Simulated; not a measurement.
## LaHg (Pm-3m): following an unstable mode

Wanted: the energy along a soft mode of LaHg (Pm-3m) and the structure at the end.

Calculated with an electronic-structure code; DFT PBEsol, scalar-relativistic, plane waves, PAW; PAW set soft_1.

**1. The structure**

It takes space group Pm-3m (No. 221, cubic). The conventional cell has a = 3.836 Å, b = 3.836 Å, c = 3.836 Å, α = 90.00°, β = 90.00°, γ = 90.00°. Nearest to La lie 8 Hg at 3.32 Å. Nearest to Hg lie 8 La at 3.32 Å. Farther neighbours are not listed.

**2. The dispersion**

The cell comes from relaxations at this level that are not shown. Stability and thermal properties need the whole zone. Linear response on a 4×4×4 q mesh gives force constants as far as a supercell of that size would.

input.yaml

```yaml
crystal:
  lattice:
    - [3.836386976, 0.0, 0.0]
    - [0.0, 3.836386976, 0.0]
    - [0.0, 0.0, 3.836386976]
  atoms:
    - { symbol: La, position: [0.5, 0.5, 0.5] }
    - { symbol: Hg, position: [0.0, 0.0, 0.0] }
kpoints:
  mp_grid: { grid: [12, 12, 12] }
hamiltonian:
  xc: pbesol
  pseudopotentials: { kind: paw, paw: { folder: soft_1 }, xc_functional: pbe }
scf:
  occupations: { method: methfessel_paxton, width: 0.2 }
output:
  eigenvalues: true
phonons:
  method: dfpt
  qmesh: [4, 4, 4]
  temperatures: { t_max: 1000, t_step: 50 }
  qpath:
    path:
      - [[0.0, 0.0, 0.0], [0.0, 0.5, 0.0], [0.5, 0.5, 0.0], [0.0, 0.0, 0.0], [0.5, 0.5, 0.5], [0.0, 0.5, 0.0]]
      - [[0.5, 0.5, 0.5], [0.5, 0.5, 0.0]]
    npoints: 10
```

On the command line:

```
$ dft run input.yaml --threads 4 --pin off --max-ram 10240MiB --backend cpu --events-out ev --progress --plain --runs-dir out
```

Numbers of over 12 decimals in the logs are rounded to 6 here.

Log:

```text
Engine: dft, x86_64-unknown-linux-gnu
Pseudopotentials: kind: paw
Pseudopotential: La, paw, valence charge 11, recommended cutoff 420 eV (normal), soft_1/La.paw
Pseudopotential: Hg, paw, valence charge 20, recommended cutoff 420 eV (normal), soft_1/Hg.paw
Functional definition: PBEsol
  exchange = pbesol_x
  correlation = pbesol_c
Crystal: 2 atoms, lattice volume = 56.463 Å³
Basis set: ecut = 420 eV, 1141 PW (Γ), exchange–correlation on 54×54×54 points (8 copies of the dense FFT grid, shifted against one another)
Bands: 20, of which v1, the nominal top of the filled ones, is band 16 counted from 1 (15 counted from 0)
Symmetry: 48 space group operations
k-points: 84 of 1728
Non-local potential: La, projectors of the file, l = 0: 3, l = 1: 2, l = 2: 2, l = 3: 3
Non-local potential: Hg, projectors of the file, l = 0: 3, l = 1: 2, l = 2: 2, l = 3: 1
PAW form: soft (Blöchl's): semilocal exchange-correlation on the pseudo side does not see the compensation charge
PAW frozen core: La, regenerated for the run's functional, and the local potential with it (the file was generated under x = pbe(κ = 0.804, μ = 0.219515), c = pbe(β = 0.066725))
PAW frozen core: Hg, regenerated for the run's functional, and the local potential with it (the file was generated under x = pbe(κ = 0.804, μ = 0.219515), c = pbe(β = 0.066725))
PAW one-centre angular grid: La, 590 points (default); XC on 64 Gauss nodes
PAW one-centre angular grid: Hg, 590 points (default); XC on 64 Gauss nodes
Initial density: superposition of atomic densities (chi_scale 0.1, normalization cell, long waves kept (reshape's long-wave potential 0.00 eV rms))
Initial wavefunctions: pseudopotential atomic-orbital guess
Functional: x = pbesol(κ = 0.804, μ = 0.123457), c = pbesol(β = 0.046)
SCF iter   1: F=—  HF=-19835.868293 eV  |F-HF|=—  |Δ(HF+E_count)|=         —  Δρ=1.19e-1  dr2=1.61e1  ethr=3.10e-3  ⟨swp⟩=6.0  Hψ=23181  notcnv=0  defer=29
automatic band count: the SCF goes on with 24 bands, as 20 were too few: the levels above may hold too much charge
automatic band count: the SCF goes on with 32 bands, as 24 were too few: they end inside the smearing window of the response
preconditioner: auto → Kerker (q_TF=auto, 2.469 Å⁻¹)  [metal: Δε(μ)=0.004 eV  Ē_g=11.211 eV  σ=0.200 eV  W_gap=0.01  n_scr=18 (ndim 8)  ℏωp=22.6 eV  f_vac=0.000  D(μ)=3.97/eV (n_scr^D=32)]
SCF iter   2: F=—  HF=-19833.920518 eV  |F-HF|=—  |Δ(HF+E_count)|=    1.95e0  S|Δr|=    0.00e0  Δρ=6.65e-2  dr2=5.85e0  ethr=3.10e-3  ⟨swp⟩=2.0  Hψ=5035  notcnv=0  defer=320
SCF iter   3: F=—  HF=-19832.833740 eV  |F-HF|=—  |Δ(HF+E_count)|=    1.09e0  S|Δr|=    0.00e0  Δρ=3.38e-2  dr2=1.21e0  ethr=3.10e-3  ⟨swp⟩=2.3  Hψ=4972  notcnv=0  defer=324
SCF iter   4: F=—  HF=-19832.577719 eV  |F-HF|=—  |Δ(HF+E_count)|=   2.56e-1  S|Δr|=    0.00e0  Δρ=1.38e-2  dr2=1.18e-1  ethr=3.10e-3  ⟨swp⟩=2.3  Hψ=4179  notcnv=0  defer=329
SCF iter   5: F=—  HF=-19832.537606 eV  |F-HF|=—  |Δ(HF+E_count)|=   4.01e-2  S|Δr|=    0.00e0  Δρ=3.32e-3  dr2=7.82e-3  ethr=3.79e-4  ⟨swp⟩=2.0  Hψ=4271  notcnv=0  defer=386
SCF iter   6: F=—  HF=-19832.534658 eV  |F-HF|=—  |Δ(HF+E_count)|=   2.95e-3  S|Δr|=    0.00e0  Δρ=5.70e-4  dr2=2.37e-4  ethr=2.52e-5  ⟨swp⟩=2.0  Hψ=4008  notcnv=0  defer=386
SCF iter   7: F=—  HF=-19832.534615 eV  |F-HF|=—  |Δ(HF+E_count)|=   4.24e-5  S|Δr|=    0.00e0  Δρ=1.04e-4  dr2=7.28e-6  ethr=7.66e-7  ⟨swp⟩=2.0  Hψ=3068  notcnv=0  defer=386
SCF iter   8: F=—  HF=-19832.534599 eV  |F-HF|=—  |Δ(HF+E_count)|=   1.58e-5  S|Δr|=    0.00e0  Δρ=2.08e-5  dr2=2.69e-7  ethr=2.35e-8  ⟨swp⟩=2.0  Hψ=3351  notcnv=0  defer=386
SCF iter   9: F=—  HF=-19832.534601 eV  |F-HF|=—  |Δ(HF+E_count)|=   2.14e-6  S|Δr|=    0.00e0  Δρ=3.03e-6  dr2=4.10e-9  ethr=8.68e-10  ⟨swp⟩=2.0  Hψ=3344  notcnv=0  defer=387
SCF iter  10: F=—  HF=-19832.534601 eV  |F-HF|=—  |Δ(HF+E_count)|=  2.91e-10  S|Δr|=    0.00e0  Δρ=5.09e-7  dr2=1.29e-10  ethr=1.32e-11  ⟨swp⟩=2.0  Hψ=3409  notcnv=0  defer=387
SCF iter  11: F=—  HF=-19832.534601 eV  |F-HF|=—  |Δ(HF+E_count)|=  1.09e-11  S|Δr|=    0.00e0  Δρ=1.48e-7  dr2=1.35e-11  ethr=1.00e-12  ⟨swp⟩=13.1  Hψ=13807  notcnv=0
SCF iter  12: F=-19832.534601 eV  HF=-19832.534601 eV  |F-HF|=7.28e-12  |Δ(HF+E_count)|=  1.82e-11  S|Δr|=    0.00e0  Δρ=2.70e-8  dr2=3.55e-13  ethr=1.00e-12  ⟨swp⟩=5.0  Hψ=8019  notcnv=0
SCF 1 converged in 12 iterations: F = -19832.534601 eV  dr2 = 3.55e-13
  greatest PAW one-centre occupation: 1.000 electrons in one spin orbital (limit 2), on the Hg atom at site 1 (counted from 0), in its partial waves of l = 0
phonons: the bands overlap, so this run is a metal and interpolates without the dipole-dipole term. If the crystal is really an insulator or semiconductor, its LO-TO splitting is missing
NSCF: frozen V_eff on 84 k-points
NSCF: frozen V_eff on 196 k-points
DFPT response loops at q = (0, 0, 0) (fractional): preconditioner auto → Kerker (q_TF=auto, 2.469 Å⁻¹) (partly filled bands, converged f_vac=0.000); β = 1.00, the filter's whole step (`scf.mixing.beta` (0.50) is not read by the response loops under this deck's `scf.mixing.preconditioner`; to damp them name `kerker` or `kerker_dos`, under which they read `scf.mixing.beta`, and type it under 1.00, their step now; both keys bind the ground state too); Broyden in place of MSR1
NSCF: frozen V_eff on 1176 k-points
DFPT response loops at q = (0, 0, 0.25) (fractional): mixed as the last ones told, above
NSCF: frozen V_eff on 686 k-points
DFPT response loops at q = (0, 0, -0.5) (fractional): mixed as the last ones told, above
NSCF: frozen V_eff on 2016 k-points
DFPT response loops at q = (0, 0.25, 0.25) (fractional): mixed as the last ones told, above
NSCF: frozen V_eff on 1176 k-points
DFPT response loops at q = (0, 0.25, -0.5) (fractional): mixed as the last ones told, above
NSCF: frozen V_eff on 686 k-points
DFPT response loops at q = (0, -0.5, -0.5) (fractional): mixed as the last ones told, above
NSCF: frozen V_eff on 1872 k-points
DFPT response loops at q = (0.25, 0.25, 0.25) (fractional): mixed as the last ones told, above
NSCF: frozen V_eff on 2016 k-points
DFPT response loops at q = (0.25, 0.25, -0.5) (fractional): mixed as the last ones told, above
NSCF: frozen V_eff on 1176 k-points
DFPT response loops at q = (0.25, -0.5, -0.5) (fractional): mixed as the last ones told, above
NSCF: frozen V_eff on 392 k-points
DFPT response loops at q = (-0.5, -0.5, -0.5) (fractional): mixed as the last ones told, above
SCF converged after 12 iterations
Stability not checked: this state was not tested for a lower state beside it, because cold or Methfessel-Paxton smearing, or corrected tetrahedra, fill the levels in a way that the test cannot read (fill_not_monotonic; see scf.lower_state_search)
Free energy (F): -19832.534601 eV
Harris-Foulkes:  -19832.534601 eV  (|F-HF|=7.28e-12)
Internal energy: -19832.528291 eV  (E = F + TS)
E sigma→0 (E₀):  -19832.533024 eV
Entropy (-TS):   -0.006310 eV (-3.155 meV/atom)
Fermi energy:    13.762991 eV
--- Per-component energies (eV) ---
  E_band       = -438.882371
  E_kinetic    = 761.579628
  E_local      = -3230.105143  (includes V_loc(G=0)·N_el)
  E_nonlocal   = 173.618170
  E_hartree    = 1390.991364
  E_xc         = -351.809661
  E_vxc        = -395.095292  (∫ρ·V_xc dr)
  E_paw        = -15140.869894  (= ΣΔE_a)
  E_vpaw       = -530.862915  (= ΣTr[D̂ρ^β])
  E_aug_tail   = 0.000432  (compensation charges beyond the density's cutoff)
  E_ewald      = -3436.430934
  E_core_change = 0.497746  (= ΣΔE_core)
  E_smearing   = -0.006310  (= −TS)
  E_closure    = 0.000000  (closes the sum)
  Σ components = -19832.534601   (vs F -19832.534601, Δ=0.00e0)
--- Band table (eV; the first three rows and the last of 84) ---
  k-point 0: bands = [... 12 lower, 6.5821, 6.6536, 13.7042, 13.7042, 15.2186, 15.2186, 15.2186, 15.3256, ... 12 higher]
  k-point 1: bands = [... 12 lower, 6.5847, 6.7654, 13.6945, 13.7403, 15.1538, 15.2092, 15.2092, 15.3208, ... 12 higher]
  k-point 2: bands = [... 12 lower, 6.5917, 7.0866, 13.6676, 13.7099, 15.0056, 15.1707, 15.1707, 15.3077, ... 12 higher]
  k-point 83: bands = [... 12 lower, 6.9392, 10.9572, 11.5490, 11.5490, 11.5490, 15.3600, 15.3600, 15.3600, ... 12 higher]
--- Phonons (Γ-DFPT): 2 representative perturbations + reference (Σ response iterations 6) ---
  ASR residual: 4.692e-5 → 0.000e0 eV/Å²; symmetrization residual: 2.475e-5 eV/Å²
  ASR residual per site (eV/Å²): 2.90e-5 4.69e-5
  Γ frequencies (cm⁻¹): 0.00 0.00 0.00 80.63 80.63 80.63
--- Phonons (arbitrary-q DFPT): 10 irreducible q on the 4×4×4 mesh ---
  q = [0.0000, 0.0000, 0.0000] (star 1, of the zone-centre solve; hermiticity 2.52e-5, symmetrization 3.49e-11): -0.00 0.00 0.00 80.63 80.63 80.63
  q = [0.0000, 0.0000, 0.2500] (star 6, 4 solved perturbations in 1848 linear systems a pass and spin channel, the states on 588 of 1728 k-point pairs; hermiticity 1.75e-5, symmetrization 6.34e-12): 33.17 33.17 47.77 77.53 77.53 85.74
  q = [0.0000, 0.0000, -0.5000] (star 3, 4 solved perturbations in 1078 linear systems a pass and spin channel, the states on 343 of 1728 k-point pairs; hermiticity 1.32e-13, symmetrization 4.57e-12): 53.75 53.75 64.54 71.79 71.79 89.78
  q = [0.0000, 0.2500, 0.2500] (star 12, 4 solved perturbations in 3108 linear systems a pass and spin channel, the states on 1008 of 1728 k-point pairs; hermiticity 1.64e-5, symmetrization 4.25e-13): 14.88 40.91 56.24 71.69 85.67 88.97
  q = [0.0000, 0.2500, -0.5000] (star 12, 6 solved perturbations on 588 of 1728 k-point pairs; hermiticity 1.71e-5, symmetrization 1.69e-13): 29.42 37.25 54.49 63.43 94.24 100.02
  q = [0.0000, -0.5000, -0.5000] (star 3, 4 solved perturbations in 1078 linear systems a pass and spin channel, the states on 343 of 1728 k-point pairs; hermiticity 2.02e-5, symmetrization 9.59e-13): -25.08 -25.08 51.56 57.60 103.54 103.54
  q = [0.2500, 0.2500, 0.2500] (star 8, 2 solved perturbations on 936 of 1728 k-point pairs; hermiticity 1.05e-5, symmetrization 6.71e-12): 38.88 38.88 43.53 88.24 88.24 88.35
  q = [0.2500, 0.2500, -0.5000] (star 12, 4 solved perturbations in 3108 linear systems a pass and spin channel, the states on 1008 of 1728 k-point pairs; hermiticity 1.25e-5, symmetrization 1.55e-12): 19.25 40.89 53.61 85.56 90.79 101.98
  q = [0.2500, -0.5000, -0.5000] (star 6, 4 solved perturbations in 1848 linear systems a pass and spin channel, the states on 588 of 1728 k-point pairs; hermiticity 1.47e-5, symmetrization 1.68e-13): 34.71 34.71 56.81 75.41 106.73 106.73
  q = [-0.5000, -0.5000, -0.5000] (star 1, 2 solved perturbations on 196 of 1728 k-point pairs; hermiticity 2.02e-13, symmetrization 1.18e-11): 57.02 57.02 57.02 107.75 107.75 107.75
  sum rule: each row above includes the acoustic sum rule's correction from the zone centre's row sums; it moved no ω² by more than (0.25 cm⁻¹)²
  mesh force constants: q→R imaginary residual 3.57e-18; ASR residual 4.692e-5 → 0.000e0 eV/Å²; symmetrization residual 8.882e-16 eV/Å²
  interpolated dispersion: 62 rows × 6 modes
  density of states and harmonic sums: on the 16×16×16 q-mesh, interpolated from the force constants of a 4×4×4 supercell (no non-analytic term)
  largest difference from the sums on the solved wave vectors: F 2.10e-2 eV, S 2.48e-5 and C_V 4.06e-6 eV/K
  zero-point energy: 0.023368 eV/cell   skipped modes (ω ≤ 0): 26, of them read as no rigid motion or as one in doubt: 23 (9.521e-2 modes/cell left out, lowest -25.08 cm⁻¹)   left out of the sums: 1.60e-2 of the cell's modes: C_V's classical limit lies that fraction below 3 k_B per atom; for a crystal, a wire or a layer, F and S can be off by more, and a phonons.interpolated_qmesh denser along its periods is the remedy for the sampling
```

Run time: 5.7 min. Hardware: 4 threads of AMD EPYC 9R14 (Zen 4), shared host; peak memory 3.6 GiB; 21 min of CPU time.

Numbers from this step:

```yaml
volume_per_atom: 28.23 Å³
gap_on_the_k_mesh: 0 eV
sum_rule_residual_before_enforcement: 4.69e-5 eV/Å²
lowest_frequency_on_the_path: -25.08 cm⁻¹
point_group: m-3m
highest_frequency_on_the_path_or_at_a_solved_wavevector: 107.8 cm⁻¹
highest_optical_mode_at_the_zone_centre_no_lo_to_term: 80.63 cm⁻¹
lowest_optical_zone_centre_mode: 80.63 cm⁻¹
lowest_mode_on_the_q_mesh_acoustic_modes_at_gamma_apart: -25.08 cm⁻¹
```

Frequencies (cm⁻¹) solved at each irreducible wavevector; negative means imaginary. Frequencies by wavevector, by row:

| q in reciprocal lattice units | star | mode 1 | mode 2 | mode 3 | mode 4 | mode 5 | mode 6 |
| --- | --- | --- | --- | --- | --- | --- | --- |
| 0 0 0 | 1 | 0 | 0 | 0 | 80.6 | 80.6 | 80.6 |
| 0 0 0.25 | 6 | 33.2 | 33.2 | 47.8 | 77.5 | 77.5 | 85.7 |
| 0 0 -0.5 | 3 | 53.8 | 53.8 | 64.5 | 71.8 | 71.8 | 89.8 |
| 0 0.25 0.25 | 12 | 14.9 | 40.9 | 56.2 | 71.7 | 85.7 | 89 |
| 0 0.25 -0.5 | 12 | 29.4 | 37.2 | 54.5 | 63.4 | 94.2 | 100 |
| 0 -0.5 -0.5 | 3 | -25.1 | -25.1 | 51.6 | 57.6 | 103.5 | 103.5 |
| 0.25 0.25 0.25 | 8 | 38.9 | 38.9 | 43.5 | 88.2 | 88.2 | 88.3 |
| 0.25 0.25 -0.5 | 12 | 19.2 | 40.9 | 53.6 | 85.6 | 90.8 | 102 |
| 0.25 -0.5 -0.5 | 6 | 34.7 | 34.7 | 56.8 | 75.4 | 106.7 | 106.7 |
| -0.5 -0.5 -0.5 | 1 | 57 | 57 | 57 | 107.8 | 107.8 | 107.8 |

Interpolated from a 4×4×4 q mesh. Phonon branches along the path, in cm⁻¹:

| point | branch 1 | branch 2 | branch 3 | branch 4 | branch 5 | branch 6 |
| --- | --- | --- | --- | --- | --- | --- |
| Γ | 0 | 0 | 0 | 81 | 81 | 81 |
| halfway | 33 | 33 | 48 | 78 | 78 | 86 |
| X | 54 | 54 | 64 | 72 | 72 | 90 |
| halfway | 29 | 37 | 54 | 63 | 94 | 100 |
| M | -25 | -25 | 52 | 58 | 104 | 104 |
| halfway | 15 | 41 | 56 | 72 | 86 | 89 |
| Γ | 0 | 0 | 0 | 81 | 81 | 81 |
| halfway | 39 | 39 | 44 | 88 | 88 | 88 |
| R | 57 | 57 | 57 | 108 | 108 | 108 |
| halfway | 19 | 41 | 54 | 86 | 91 | 102 |
| X | 54 | 54 | 64 | 72 | 72 | 90 |
| jump to R | 57 | 57 | 57 | 108 | 108 | 108 |
| halfway | 35 | 35 | 57 | 75 | 107 | 107 |
| M | -25 | -25 | 52 | 58 | 104 | 104 |

The phonon branches as a text plot (rows in cm⁻¹):

```
    105 |            ****                   ********      *******
     99 |          ****  **                **    ** ***
     94 |         *        **            **       **   **  *
     88 |   ****** *         *          *          ***   *
     83 |***      *           **********            ****    *
     77 | *****  *            ***   ***               ***    *
     72 |      ***           *                          **
     66 |      ** **      ***                            *
     61 |     *  *  *** **                                    **
     55 |    * ******* *     **      ***    *********************
     50 |   *     *   *******  *           *     *     *   *    *
     44 |     *    *       **           *** *     ** ***    *
     39 |    *     *      *  *      *   *         * *
     33 |  **                 * *      * ***          *      *
     28 |           *          *                   *
     22 | **                       * **             **
     16 |           **   *   *****  *
     11 |**                **   ** *                          *
      5 |*                       *
      0 |                         *
     -6 |
    -11 |            **   *
    -17 |               **                                     *
    -22 |             ***                                       *
         Γ      X      M          Γ            R        X|R     M
```

Symmetry leaves 10 wavevectors to solve. The lowest mode among them, the acoustic zeros apart, lies at q = (0, -0.5, -0.5) and is imaginary, 25.1i cm⁻¹, so the energy falls along it.

**3. The mode frozen in, largest atomic shift 0 Å**

The mode followed lies at q = (0, -0.5, -0.5) with frequency 25.1i cm⁻¹ and is 2-fold degenerate, the softest among the wavevectors solved. At small amplitude the distorted cell has space group no. 65 by a symmetry search on the positions. The undistorted cell that holds it gives the zero of energy on the same k mesh.

System of this step: LaHg. It takes space group Pm-3m (No. 221, cubic). The conventional cell has a = 3.836 Å, b = 3.836 Å, c = 3.836 Å, α = 90.00°, β = 90.00°, γ = 90.00°. Nearest to La lie 8 Hg at 3.32 Å. Nearest to Hg lie 8 La at 3.32 Å. Farther neighbours are not listed.

input.yaml, the sections that differ from step 2:

```yaml
crystal:
  lattice:
    - [-3.836386976, 0.0, 0.0]
    - [0.0, -3.836386976, -3.836386976]
    - [0.0, -3.836386976, 3.836386976]
  atoms:
    - { symbol: La, position: [0.5, 0.0, 0.5] }
    - { symbol: La, position: [0.5, 0.5, 0.0] }
    - { symbol: Hg, position: [0.0, 0.5, 0.5] }
    - { symbol: Hg, position: [0.0, 0.0, 0.0] }
kpoints:
  mp_grid: { grid: [12, 8, 8] }
output:
  forces: true
  stress: true
  eigenvalues: true
# hamiltonian, scf: as in step 2
# phonons: removed
```

Log:

```text
[...]
Crystal: 4 atoms, lattice volume = 112.927 Å³
Basis set: ecut = 420 eV, 2233 PW (Γ), exchange–correlation on 54×80×80 points (8 copies of the dense FFT grid, shifted against one another)
Bands: 38, of which v1, the nominal top of the filled ones, is band 31 counted from 1 (30 counted from 0)
Symmetry: 32 space group operations
[...]
k-points: 105 of 768
[...]
k-point 0: bands = [... 27 lower, 8.9085, 13.7028, 13.7037, 13.9907, 13.9907, 14.3503, 15.2062, 15.2158, ... 10 higher]
  k-point 1: bands = [... 27 lower, 8.9137, 13.5101, 13.7064, 13.7391, 14.0224, 14.6697, 15.1264, 15.1942, ... 10 higher]
  k-point 2: bands = [... 27 lower, 8.8855, 12.9575, 13.6942, 13.8402, 14.0974, 14.7952, 14.8111, 15.1581, ... 10 higher]
  k-point 104: bands = [... 27 lower, 8.9085, 13.9907, 13.9907, 13.9937, 13.9937, 14.3526, 14.3526, 15.2061, ... 10 higher]
[key lines of the parts left out:]
SCF converged after 9 iterations
Free energy (F): -39665.067660 eV
Fermi energy:    13.757263 eV
P = ⅓ Tr σ = 0.0012 GPa (0.012 kbar)
```

Run time: 5 s. Hardware: 4 threads; peak memory 0.76 GiB.

This step gave:

| Item | Value |
| --- | --- |
| pressure | 0.001195 GPa |
| energy from the undistorted cell | 0 meV/atom |

The run ends at a pressure of 0.00 GPa.

**4. The mode frozen in, largest atomic shift 0.22 Å**

The atoms are moved along the unstable eigenvector, the largest shift by 0.22 Å, with the cell fixed.

input.yaml, the sections that differ from step 3:

```yaml
crystal:
  lattice:
    - [-3.836386976, 0.0, 0.0]
    - [0.0, -3.836386976, -3.836386976]
    - [0.0, -3.836386976, 3.836386976]
  atoms:
    - { symbol: La, position: [0.5, 0.0209465791, 0.5209465791] }
    - { symbol: La, position: [0.5, 0.4790534209, -0.0209465791] }
    - { symbol: Hg, position: [0.0, 0.5286728113, 0.4713271887] }
    - { symbol: Hg, position: [0.0, -0.0286728113, 0.0286728113] }
# kpoints, hamiltonian, scf, output: as in step 3
```

Log:

```text
[...]
Crystal: 4 atoms, lattice volume = 112.927 Å³
Basis set: ecut = 420 eV, 2233 PW (Γ), exchange–correlation on 54×80×80 points (8 copies of the dense FFT grid, shifted against one another)
Bands: 38, of which v1, the nominal top of the filled ones, is band 31 counted from 1 (30 counted from 0)
Symmetry: 8 space group operations
[...]
k-points: 147 of 768
[...]
k-point 0: bands = [... 27 lower, 9.0008, 13.3398, 13.6289, 14.0021, 14.2636, 14.3042, 15.1908, 15.1965, ... 10 higher]
  k-point 1: bands = [... 27 lower, 9.0072, 13.2392, 13.6433, 13.7291, 14.2024, 14.6319, 15.1232, 15.1780, ... 10 higher]
  k-point 2: bands = [... 27 lower, 8.9772, 12.8638, 13.6645, 13.6937, 14.2567, 14.6300, 14.8861, 15.1350, ... 10 higher]
  k-point 146: bands = [... 27 lower, 8.9945, 13.4373, 13.8975, 13.9418, 14.0484, 14.3430, 14.7774, 15.2001, ... 10 higher]
[key lines of the parts left out:]
SCF converged after 10 iterations
Free energy (F): -39665.079542 eV
Fermi energy:    13.737099 eV
P = ⅓ Tr σ = -0.6168 GPa (-6.168 kbar)
```

The job ended after 7.5 s (4 threads; peak memory 0.87 GiB).

Numbers from this step:

```
pressure                         : -0.6168 GPa
energy from the undistorted cell : -2.879 meV/atom
```

The energy, extrapolated to zero smearing, is -2.88 meV/atom against the undistorted cell.

The run ends at a pressure of -0.62 GPa, with forces up to 0.0076 eV/Å.

[end of part 1 of 2]

[Logs are printed without paths, hosts, clocks, repeated set-up lines and the standing remarks that a program may print on its own settings, such as how far it seeks lower states.]

[Hosts, paths, dates, database ids (printed as entryN), source tags and the programs' standing remarks are cut or masked in the printed files.]
